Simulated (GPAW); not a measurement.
**ZnS (Wurtzite-2H): convergence and level of theory in optics**

Aim: to see which settings the spectrum of ZnS (Wurtzite-2H) depends on, and what each costs. The cell comes from an older database entry, whose edges can differ from later determinations, mostly by under a per cent.

Calculated with GPAW 26.7.0; DFT, PBE, plane-wave PAW (GPAW data sets), scalar-relativistic, RPA, optical limit.

The database entry behind the starting cell differs from later determinations by our own check (about 0.4 % short), so it need not match the best structure at ambient conditions.

### 1. Starting point

Symmetry: P6_3mc, No. 186, hexagonal system. Conventional cell: a = 3.811 Å, b = 3.811 Å, c = 6.234 Å, α = 90.00°, β = 90.00°, γ = 120.00°. Zn has 4 S at 2.31 to 2.40 Å nearest. Nearest to S lie 4 Zn at 2.31 to 2.40 Å. Farther neighbours and most contacts between anions are not listed.

### 2. Ground state

First the ground state: is it a metal or has it a gap?

This step: DFT, PBE, plane-wave PAW (GPAW data sets), scalar-relativistic, ground state (GPAW 26.7.0).

Contents of gs.py:

```python
from ase import Atoms
from ase.dft.bandgap import bandgap
from gpaw import GPAW, PW, FermiDirac

atoms = Atoms(['Zn', 'Zn', 'S', 'S'],
              cell=[[3.81100000, 0.00000000, 0.00000000],
                    [-1.90550000, 3.30042281, 0.00000000],
                    [0.00000000, 0.00000000, 6.23400000]],
              scaled_positions=[[0.66666667, 0.33333333, 0.50000000],
                                [0.33333333, 0.66666667, 0.00000000],
                                [0.66666667, 0.33333333, 0.88500000],
                                [0.33333333, 0.66666667, 0.38500000]],
              pbc=[True, True, True])
atoms.calc = GPAW(mode=PW(400), xc='PBE', kpts={'size': (7, 7, 4), 'gamma': True},
                  occupations=FermiDirac(0.05), maxiter=150, txt='gs.txt')
print('energy (eV)', atoms.get_potential_energy())
print('Fermi level (eV)', atoms.calc.get_fermi_level())
print('valence electrons', atoms.calc.get_number_of_electrons())
print('gap (eV)', bandgap(atoms.calc, output=None)[0])
print('direct gap (eV)', bandgap(atoms.calc, direct=True, output=None)[0])
atoms.calc.write('gs.gpw')
```

Command:

```bash
$ OMP_NUM_THREADS=1 python gs.py
```

Numbers of over 12 decimals in the logs are rounded to 6 here.

The program printed:

```text
__  _  _
 | _ |_)|_||  |
 |__||  | ||/\| - 26.7.0

Versions:
  Python: 3.12.14
  ASE:    3.29.0
  Numpy:  2.5.5
  Scipy:  1.18.1
  Libxc:  7.0.0

Input parameters:
  mode=PW(ecut=400.0),
  kpts=MonkhorstPack(size=(7, 7, 4), gamma=True),
  maxiter=150,
  occupations=Occupations(name='fermi-dirac', width=0.05, fixmagmom=False),
  xc=XC(name='PBE')

Diagonalizing LCAO Hamiltonian
Converting LCAO to pw mode

            S

[...]
|         10 |        -1.962 |     2.000 |
|         11 |        -1.804 |     2.000 |
[...]
|         24 |        11.403 |     0.000 |
|         25 |        13.118 |     0.000 |

Gap: 2.242 eV
Transition (v -> c):
  (s=0, k=0, n=17, [0.00, 0.00, 0.00]) -> (s=0, k=0, n=18, [0.00, 0.00, 0.00])
No difference between direct/indirect transitions

--- standard output ---
energy (eV) -13.701609
Fermi level (eV) 4.815132
valence electrons 36.0
gap (eV) 2.242257
direct gap (eV) 2.242257
[key lines of the parts left out:]
Converged in 9 steps
Free energy:     -13.701609
dipole moment: (0.000000, 0.000000, -7.440051)  # |e|*Ang
```

Elapsed: 36 s, on 1 thread of Arm Neoverse V2, shared host; peak memory 0.19 GiB.

Numbers from this step:

```
energy                 : -13.70 eV
Fermi energy           : 4.815 eV
gap on the k-mesh      : 2.242 eV
direct gap on the mesh : 2.242 eV
electrons              : 36
```

There is a gap, 2.24 eV on this mesh (points off the mesh can give less), so no carriers' term is needed.

### 3. Bands for the response

At the fixed density, many empty bands are solved on the mesh of the response, since the spectrum sums over them.

This step: DFT, PBE, plane-wave PAW (GPAW data sets), scalar-relativistic, bands at fixed density (GPAW 26.7.0).

Contents of nscf.py:

```python
from ase.dft.bandgap import bandgap
from gpaw import GPAW, FermiDirac

calc = GPAW('gs.gpw').fixed_density(kpts={'size': (8, 8, 4), 'gamma': True}, nbands=62, convergence={'bands': 56},
                                    occupations=FermiDirac(0.001), txt='nscf.txt')
print('gap (eV)', bandgap(calc, output=None)[0])
print('direct gap (eV)', bandgap(calc, direct=True, output=None)[0])
print('top band over the Fermi level (eV)', min(calc.get_eigenvalues(kpt=k)[55] for k in range(len(calc.get_ibz_k_points()))) - calc.get_fermi_level())
calc.write('full.gpw', mode='all')
```

Command:

```bash
$ OMP_NUM_THREADS=1 python nscf.py
```

The program printed:

```text
Diagonalizing LCAO Hamiltonian
Converting LCAO to pw mode
convergence criteria:
- Maximum integral of absolute [eigenst]ate change: 4e-08 eV^2 / valence electron
maximum number of iterations: 150

SCF iterations
|iter     |      energy | eigst |  dens |
|iter:   1||             | +3.69 |       |
|iter:   2||             | +2.59 |       |
|iter:   3||             | +1.97 |       |
[...]
|iter:  14||             | -6.63 |       |
|iter:  15||             | -7.16 |       |
|iter:  16||             | -7.73c|       |
SCF steps: 16
  __  _  _
 | _ |_)|_||  |
 |__||  | ||/\| - 26.7.0

Versions:
  Python: 3.12.14
  ASE:    3.29.0
  Numpy:  2.5.5
  Scipy:  1.18.1
  Libxc:  7.0.0

Input parameters:
  mode=PW(ecut=400.0),
  convergence={'bands': 56},
  gpts=array([18, 18, 30]),
  kpts=MonkhorstPack(size=(8, 8, 4), gamma=True),
  maxiter=150,
  nbands=62,
  occupations=Occupations(name='fermi-dirac', width=0.001, fixmagmom=False),
  parallel={},
  xc=XC(name='PBE')

--- standard output ---
gap (eV) 2.242257
direct gap (eV) 2.242257
top band over the Fermi level (eV) 28.468027
```

Wall time 2.9 min (1 thread); peak memory 0.29 GiB.

### 4. Dielectric function, RPA

Transitions between filled and empty bands, summed over the zone, give the optical response, so mesh, band count and broadening shape it.

The induced potential is part of this response.

This step: DFT, PBE, plane-wave PAW (GPAW data sets), scalar-relativistic, RPA, optical limit (GPAW 26.7.0).

Contents of df.py:

```python
from gpaw.response.df import DielectricFunction

df = DielectricFunction('full.gpw', frequencies={'type': 'nonlinear', 'domega0': 0.03, 'omega2': 8},
                        ecut=30,
                        eta=0.15,
                        nbands=56,
                        txt='df.txt')
for direction in ['x', 'z']:
    df.get_dielectric_function(xc='RPA', direction=direction, filename=f'df_{direction}.csv')
```

Command:

```bash
$ OMP_NUM_THREADS=1 python df.py
```

The program printed:

```text
Using integrator: PointIntegrator
NonLinearFrequencyDescriptor(from 0.000 to 45.181 eV, 452 points)
Nonperiodic BCs:  [False False False]
Using integrator: PointIntegrator
NonLinearFrequencyDescriptor(from 0.000 to 45.181 eV, 452 points)
Nonperiodic BCs:  [False False False]

Calculating chi0 body with:
    Ground state adapter containing:
    Number of spins: 1
    Number of kpoints: 256
    Number of irreducible kpoints: 78
    Number of completely occupied states: 18
    Number of partially occupied states: 18

    Linear response parametrization:
    q_c: [0.0, 0.0, 0.0]
[...]
Calculating chi0 optical extensions with:
    Ground state adapter containing:
    Number of spins: 1
    Number of kpoints: 256
    Number of irreducible kpoints: 78
    Number of completely occupied states: 18
    Number of partially occupied states: 18

    Linear response parametrization:
    Number of frequency points: 452
    Planewave cutoff: 30.0
    Number of bands: 56
    Number of planewaves: 35
    Broadening (eta): 0.15
Integrating chi0 head and wings.

Symmetries of q_c:
    Direct symmetries (Uq -> q): 2
    Indirect symmetries (TUq -> q): 2
In total 4 allowed symmetries.

78 groups of equivalent kpoints. 69.53125% reduction.

Integral kind: spectral function wings
```

Wall time 22 s (1 thread); peak memory 0.26 GiB.

Read-outs, printed or worked out from the files:

| Quantity | Value |
| --- | --- |
| electronic dielectric constant ε∞, mean over x, y and z (by symmetry where fewer were run) | 5.633 |
| centre of weight of the strongest loss peak in the window | 18.17 eV |

The Im ε has structure finer than the step of the table below, so its rows give means over 0.5 eV, whole bins alone (the curve runs from 0 to 28.4 eV). Peaks (eV: height): E ∥ x 3.22: 2.43, 3.94: 4.50, 4.84: 7.82, 5.37: 9.06, 5.87: 8.57, 6.99: 8.59; E ∥ z 3.14: 3.36, 5.47: 9.57, 5.82: 9.64, 7.04: 7.39.

Sum at mesh points, not converged in k; values under the direct gap are tails of Lorentzian lines. The Im ε by photon energy; means over each step:

```tsv
photon energy (eV)	E ∥ x	E ∥ z
0.5	0.0257	0.0275
1.0	0.0583	0.0630
1.5	0.120	0.133
2.0	0.507	0.601
2.5	0.652	0.753
3.0	1.29	1.97
3.5	1.67	1.24
4.0	3.60	2.38
4.5	4.76	6.10
5.0	7.34	8.62
5.5	8.15	8.84
6.0	7.42	7.60
6.5	5.68	5.51
7.0	7.77	6.50
7.5	6.10	5.35
8.0	4.98	4.35
8.5	4.19	4.53
9.0	3.54	3.97
9.5	3.06	2.61
10.0	3.12	2.63
10.5	2.93	2.95
11.0	2.39	2.42
11.5	2.02	1.63
12.0	1.61	1.35
12.5	1.29	1.57
13.0	1.26	1.26
13.5	1.05	0.936
14.0	0.986	0.972
14.5	0.811	0.910
15.0	0.667	0.830
15.5	0.603	0.666
16.0	0.545	0.649
16.5	0.515	0.639
17.0	0.503	0.500
17.5	0.491	0.418
18.0	0.425	0.406
18.5	0.451	0.438
19.0	0.472	0.456
19.5	0.450	0.461
20.0	0.407	0.404
20.5	0.373	0.370
21.0	0.342	0.331
21.5	0.328	0.326
22.0	0.308	0.304
22.5	0.297	0.315
23.0	0.302	0.293
23.5	0.290	0.264
24.0	0.261	0.248
24.5	0.245	0.232
25.0	0.231	0.234
25.5	0.209	0.249
26.0	0.199	0.224
26.5	0.198	0.215
27.0	0.201	0.221
27.5	0.203	0.222
28.0	0.182	0.194
```

### 5. Bootstrap kernel with scissors of 2 eV

A long-range kernel whose strength is iterated with ε.

This step: DFT, PBE, plane-wave PAW (GPAW data sets), scalar-relativistic, linear-response TDDFT with the bootstrap kernel, optical limit (GPAW 26.7.0).

Contents of df.py:

```python
from gpaw.response.df import DielectricFunction

df = DielectricFunction('full.gpw', frequencies={'type': 'nonlinear', 'domega0': 0.03, 'omega2': 8},
                        ecut=30,
                        eta=0.15,
                        nbands=56,
                        eshift=2,
                        txt='df.txt')
for direction in ['x']:
    df.get_dielectric_function(xc='Bootstrap', direction=direction, filename=f'df_{direction}.csv')
```

Command:

```bash
$ OMP_NUM_THREADS=1 python df.py
```

The program printed:

```text
Using integrator: PointIntegrator
NonLinearFrequencyDescriptor(from 0.000 to 45.181 eV, 452 points)
Nonperiodic BCs:  [False False False]
Using integrator: PointIntegrator
NonLinearFrequencyDescriptor(from 0.000 to 45.181 eV, 452 points)
Nonperiodic BCs:  [False False False]

Calculating chi0 body with:
    Ground state adapter containing:
    Number of spins: 1
    Number of kpoints: 256
    Number of irreducible kpoints: 78
    Number of completely occupied states: 18
    Number of partially occupied states: 18

    Linear response parametrization:
    q_c: [0.0, 0.0, 0.0]
[...]
Calculating chi0 optical extensions with:
    Ground state adapter containing:
    Number of spins: 1
    Number of kpoints: 256
    Number of irreducible kpoints: 78
    Number of completely occupied states: 18
    Number of partially occupied states: 18

    Linear response parametrization:
    Number of frequency points: 452
    Planewave cutoff: 30.0
    Number of bands: 56
    Number of planewaves: 35
    Broadening (eta): 0.15
Integrating chi0 head and wings.

Symmetries of q_c:
    Direct symmetries (Uq -> q): 2
    Indirect symmetries (TUq -> q): 2
In total 4 allowed symmetries.

78 groups of equivalent kpoints. 69.53125% reduction.

Integral kind: spectral function wings
```

Wall time 23 s (1 thread); peak memory 0.26 GiB.

This step gave:

| Item | Value |
| --- | --- |
| electronic dielectric constant ε∞ along x | 5.222 |
| centre of weight of the strongest loss peak in the window | 20.56 eV |

The Im ε has structure finer than the step of the table below, so its rows give means over 1 eV, whole bins alone (the curve runs from 0 to 28.4 eV). Peaks (eV: height): base run 3.2: 2.43, 3.9: 4.50, 4.8: 7.82, 5.4: 9.06, 5.9: 8.57, 7.0: 8.59; bootstrap kernel with scissors of 2 eV 5.2: 4.63, 5.9: 9.14, 6.7: 13.4, 7.2: 11.7, 8.9: 8.15.

The runs together. The Im ε by photon energy; means over each step:

```tsv
photon energy (eV)	base run	bootstrap kernel with scissors of 2 eV
1	0.0613	0.0257
2	0.497	0.0613
3	1.20	0.138
4	3.13	0.884
5	7.31	2.34
6	6.97	6.68
7	6.93	11.2
8	5.10	7.07
9	3.52	6.48
10	3.03	4.11
11	2.45	2.90
12	1.62	2.58
13	1.23	2.01
14	0.950	1.35
15	0.681	1.06
16	0.545	0.838
17	0.505	0.613
18	0.443	0.503
19	0.468	0.476
20	0.408	0.423
21	0.344	0.449
22	0.310	0.392
23	0.298	0.334
24	0.265	0.302
25	0.228	0.293
26	0.200	0.260
27	0.201	0.225
```

ε∞ along x goes from 5.61 to 5.22 and the centre of weight of the strongest loss peak goes from 18.2 to 20.6 eV, at about the same cost with the bands' step included (this step alone took 23 s, against 22 s). Kernel and scissors change together here, so their effects are mixed. The two runs hold different numbers of directions, so their times don't compare closely.

### 6. ALDA kernel

ALDA on top of RPA lets exchange and correlation respond too.

This step: DFT, PBE, plane-wave PAW (GPAW data sets), scalar-relativistic, linear-response TDDFT with the ALDA kernel, optical limit (GPAW 26.7.0).

Contents of df.py:

```python
from gpaw.response.df import DielectricFunction

df = DielectricFunction('full.gpw', frequencies={'type': 'nonlinear', 'domega0': 0.03, 'omega2': 8},
                        ecut=30,
                        eta=0.15,
                        nbands=56,
                        txt='df.txt')
for direction in ['x']:
    df.get_dielectric_function(xc='ALDA', direction=direction, filename=f'df_{direction}.csv')
```

Command:

```bash
$ OMP_NUM_THREADS=1 python df.py
```

The program printed:

```text
Using integrator: PointIntegrator
NonLinearFrequencyDescriptor(from 0.000 to 45.181 eV, 452 points)
Nonperiodic BCs:  [False False False]
Using integrator: PointIntegrator
NonLinearFrequencyDescriptor(from 0.000 to 45.181 eV, 452 points)
Nonperiodic BCs:  [False False False]

Calculating chi0 body with:
    Ground state adapter containing:
    Number of spins: 1
    Number of kpoints: 256
    Number of irreducible kpoints: 78
    Number of completely occupied states: 18
    Number of partially occupied states: 18

    Linear response parametrization:
    q_c: [0.0, 0.0, 0.0]
[...]
Calculating chi0 optical extensions with:
    Ground state adapter containing:
    Number of spins: 1
    Number of kpoints: 256
    Number of irreducible kpoints: 78
    Number of completely occupied states: 18
    Number of partially occupied states: 18

    Linear response parametrization:
    Number of frequency points: 452
    Planewave cutoff: 30.0
    Number of bands: 56
    Number of planewaves: 35
    Broadening (eta): 0.15
Integrating chi0 head and wings.

Symmetries of q_c:
    Direct symmetries (Uq -> q): 2
    Indirect symmetries (TUq -> q): 2
In total 4 allowed symmetries.

78 groups of equivalent kpoints. 69.53125% reduction.

Integral kind: spectral function wings
```

The job ended after 27 s (1 thread; peak memory 0.43 GiB).

Numbers from this step:

| Property | Result |
| --- | --- |
| electronic dielectric constant ε∞ along x | 5.769 |
| centre of weight of the strongest loss peak in the window | 18.69 eV |

The Im ε has structure finer than the step of the table below, so its rows give means over 0.5 eV, whole bins alone (the curve runs from 0 to 28.4 eV). Peaks (eV: height): base run 3.22: 2.43, 3.94: 4.50, 4.84: 7.82, 5.37: 9.06, 5.87: 8.57, 6.99: 8.59; ALDA kernel 3.94: 4.49, 4.84: 7.97, 5.37: 9.40, 5.87: 8.98, 6.99: 9.35.

The runs together. Table of Im ε by photon energy; means over each step:

```tsv
photon energy (eV)	base run	ALDA kernel
0.5	0.0257	0.0262
1.0	0.0583	0.0593
1.5	0.120	0.121
2.0	0.507	0.505
2.5	0.652	0.650
3.0	1.29	1.29
3.5	1.67	1.67
4.0	3.60	3.60
4.5	4.76	4.84
5.0	7.34	7.54
5.5	8.15	8.45
6.0	7.42	7.75
6.5	5.68	6.12
7.0	7.77	8.43
7.5	6.10	6.53
8.0	4.98	5.38
8.5	4.19	4.46
9.0	3.54	3.71
9.5	3.06	3.21
10.0	3.12	3.36
10.5	2.93	3.04
11.0	2.39	2.37
11.5	2.02	1.99
12.0	1.61	1.56
12.5	1.29	1.28
13.0	1.26	1.26
13.5	1.05	1.02
14.0	0.986	0.966
14.5	0.811	0.789
15.0	0.667	0.659
15.5	0.603	0.604
16.0	0.545	0.555
16.5	0.515	0.537
17.0	0.503	0.522
17.5	0.491	0.494
18.0	0.425	0.427
18.5	0.451	0.463
19.0	0.472	0.476
19.5	0.450	0.447
20.0	0.407	0.404
20.5	0.373	0.365
21.0	0.342	0.334
21.5	0.328	0.317
22.0	0.308	0.297
22.5	0.297	0.291
23.0	0.302	0.285
23.5	0.290	0.271
24.0	0.261	0.236
24.5	0.245	0.212
25.0	0.231	0.194
25.5	0.209	0.177
26.0	0.199	0.167
26.5	0.198	0.165
27.0	0.201	0.165
27.5	0.203	0.154
28.0	0.182	0.135
```

ε∞ along x goes from 5.61 to 5.77 and the centre of weight of the strongest loss peak goes from 18.2 to 18.7 eV, at about the same cost with the bands' step included (this step alone took 27 s, against 22 s). The two runs hold different numbers of directions, so their times don't compare closely.

### 7. Long-range kernel, α = 0.1 with scissors of 1 eV

A model kernel that shifts strength to the edge, as excitons do.

This step: DFT, PBE, plane-wave PAW (GPAW data sets), scalar-relativistic, linear-response TDDFT with the long-range kernel, α = 0.1, optical limit (GPAW 26.7.0).

df.py, as its differences from that of step 6:

```diff
@@ -6,4 +6,5 @@
                         nbands=56,
+                        eshift=1,
                         txt='df.txt')
 for direction in ['x']:
-    df.get_dielectric_function(xc='ALDA', direction=direction, filename=f'df_{direction}.csv')
+    df.get_dielectric_function(xc='LR0.1', direction=direction, filename=f'df_{direction}.csv')
```

Command:

```bash
$ OMP_NUM_THREADS=1 python df.py
```

The program printed:

```text
Using integrator: PointIntegrator
NonLinearFrequencyDescriptor(from 0.000 to 45.181 eV, 452 points)
Nonperiodic BCs:  [False False False]
Using integrator: PointIntegrator
NonLinearFrequencyDescriptor(from 0.000 to 45.181 eV, 452 points)
Nonperiodic BCs:  [False False False]

Calculating chi0 body with:
    Ground state adapter containing:
    Number of spins: 1
    Number of kpoints: 256
    Number of irreducible kpoints: 78
    Number of completely occupied states: 18
    Number of partially occupied states: 18

    Linear response parametrization:
    q_c: [0.0, 0.0, 0.0]
[...]
Calculating chi0 optical extensions with:
    Ground state adapter containing:
    Number of spins: 1
    Number of kpoints: 256
    Number of irreducible kpoints: 78
    Number of completely occupied states: 18
    Number of partially occupied states: 18

    Linear response parametrization:
    Number of frequency points: 452
    Planewave cutoff: 30.0
    Number of bands: 56
    Number of planewaves: 35
    Broadening (eta): 0.15
Integrating chi0 head and wings.

Symmetries of q_c:
    Direct symmetries (Uq -> q): 2
    Indirect symmetries (TUq -> q): 2
In total 4 allowed symmetries.

78 groups of equivalent kpoints. 69.53125% reduction.

Integral kind: spectral function wings
```

Run time: 22 s. Hardware: 1 thread; peak memory 0.26 GiB.

Numbers from this step:

* electronic dielectric constant ε∞ along x: 5.095
* centre of weight of the strongest loss peak in the window: 19.54 eV

[end of part 1 of 2]

[Machine, clock and banner lines and Python warnings are left out of the logs.]

[Logs are printed without paths, hosts, clocks, repeated set-up lines and the standing remarks that a program may print on its own settings, such as how far it seeks lower states.]

[Hosts, paths, dates, database ids (printed as entryN), source tags and the programs' standing remarks are cut or masked in the printed files.]
